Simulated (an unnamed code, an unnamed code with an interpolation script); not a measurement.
An input for the unnamed code (SnS (Pnma)):

```yaml
crystal:
  lattice:
    - [11.2, 0.0, 0.0]
    - [0.0, 3.987, 0.0]
    - [0.0, 0.0, 4.334]
  atoms:
    - { symbol: Sn, position: [0.1194, 0.25, 0.1198] }
    - { symbol: Sn, position: [0.3806, 0.75, 0.6198] }
    - { symbol: Sn, position: [0.6194, 0.25, 0.3802] }
    - { symbol: Sn, position: [0.8806, 0.75, 0.8802] }
    - { symbol: S, position: [0.8508, 0.25, 0.4793] }
    - { symbol: S, position: [0.6492, 0.75, 0.9793] }
    - { symbol: S, position: [0.3508, 0.25, 0.0207] }
    - { symbol: S, position: [0.1492, 0.75, 0.5207] }
kpoints:
  mp_grid: { grid: [2, 4, 4] }
hamiltonian:
  xc: pbe
  pseudopotentials: { kind: paw, paw: { folder: soft_1 } }
scf:
  occupations: { method: fixed }
gw:
  n_empty_bands: 338
  ecut_chi: 84
  qp_bands: [v16, c10]
  screening: { model: contour_deformation }
```

```sh
dft run input.yaml --threads 3 --pin off --max-ram 92160MiB --backend cuda --events-out ev --progress --plain --runs-dir out --devices 1 --max-vram 13GiB
```

Question: How long will it take on 1 × NVIDIA H100 80GB HBM3 (shared by 6 runs) with 3 threads of AMD EPYC 7R13 (Zen 3), shared host, and how much memory?

It took 41 s; on shared hardware allow 20 s to 82 s. Peak host memory was 1.7 GiB. The sizes that set the cost: 3783 plane waves a state, 18 irreducible k points, 378 bands summed, 331 plane waves in the screening and 8 SCF cycles.

The screening grows as filled bands × empty bands × pairs of k points, times the square of the screening basis for the matrix.

[Paths, hosts, dates, memory and timing lines, banners, echoed tables and standing remarks are left out of the program output.]

[Logs are printed without paths, hosts, clocks, repeated set-up lines and the standing remarks that a program may print on its own settings, such as how far it seeks lower states.]

[Runs of the session that timed out or met a known fault of the program may be left out.]

[Hosts, paths, dates, database ids (printed as entryN), source tags and the programs' standing remarks are cut or masked in the printed files.]
